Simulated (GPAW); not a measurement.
# Calculated records

## Monolayer T-HfS2: surface electronic structure

The cell holds 3 atoms: 2 S and 1 Hf. Cell: a = 3.640 Å, b = 3.640 Å, c = 17.859 Å, α = 90.0°, β = 90.0°, γ = 120.0°. It derives from HfS2. How the cell was made: sheets cut from a layered crystal; 1 sheet.; then relaxed. Regions: L1, 1 atom (1 S); L2, 1 atom (1 Hf); L3, 1 atom (1 S). Vacuum lies along c.

```xyz
3
Lattice="3.6397 0.0000 0.0000 -1.8198 3.1520 0.0000 0.0000 0.0000 17.8588" Properties=species:S:1:pos:R:3
S     0.0000    2.1014   10.3588
Hf    0.0000    0.0000    8.9294
S     1.8198    1.0507    7.5000
```

```yaml
method: DFT, PBEsol, PAW datasets of GPAW, plane waves, scalar-relativistic (and 1 further level or step)
program: GPAW 26.7.0
settings_of_one_run: cutoff 420 eV, 12×12×1 k-mesh, Fermi-Dirac occupations, smearing width 0.02 eV, gpaw pw, DOS method Gaussian, spectral half width 0.1 eV, supercell matrix ([1, 0, 0], [0, 1, 0], [0, 0, 1]), weights of the smooth orbitals' Fourier coefficients, renormalised
cost: 4 runs, 1.8 min in all on 4 MPI ranks of Arm Neoverse V2, shared host (the runs of this entry)
notes: Spin–orbit coupling is left out, which matters for the heavy atoms here. The affinity uses the Kohn–Sham gap, which is too small, so the true affinity is lower and the true ionisation potential usually higher.
ionisation_potential: 6.41 eV
electron_affinity_kohn_sham: 5.15 eV
```

The valence top of monolayer T-HfS2 lies 6.41 eV below the vacuum and the lowest empty level 5.15 eV. The gap on the path is indirect, from Γ to M.

[Logs are printed without paths, hosts, clocks, repeated set-up lines and the standing remarks that a program may print on its own settings, such as how far it seeks lower states.]

[Hosts, paths, dates, database ids (printed as entryN), source tags and the programs' standing remarks are cut or masked in the printed files.]

[Maps of the electrostatic potential energy from the unnamed code leave out the sawtooth potential of an applied field or a dipole correction, so their vacuum need not be flat; work functions include it.]
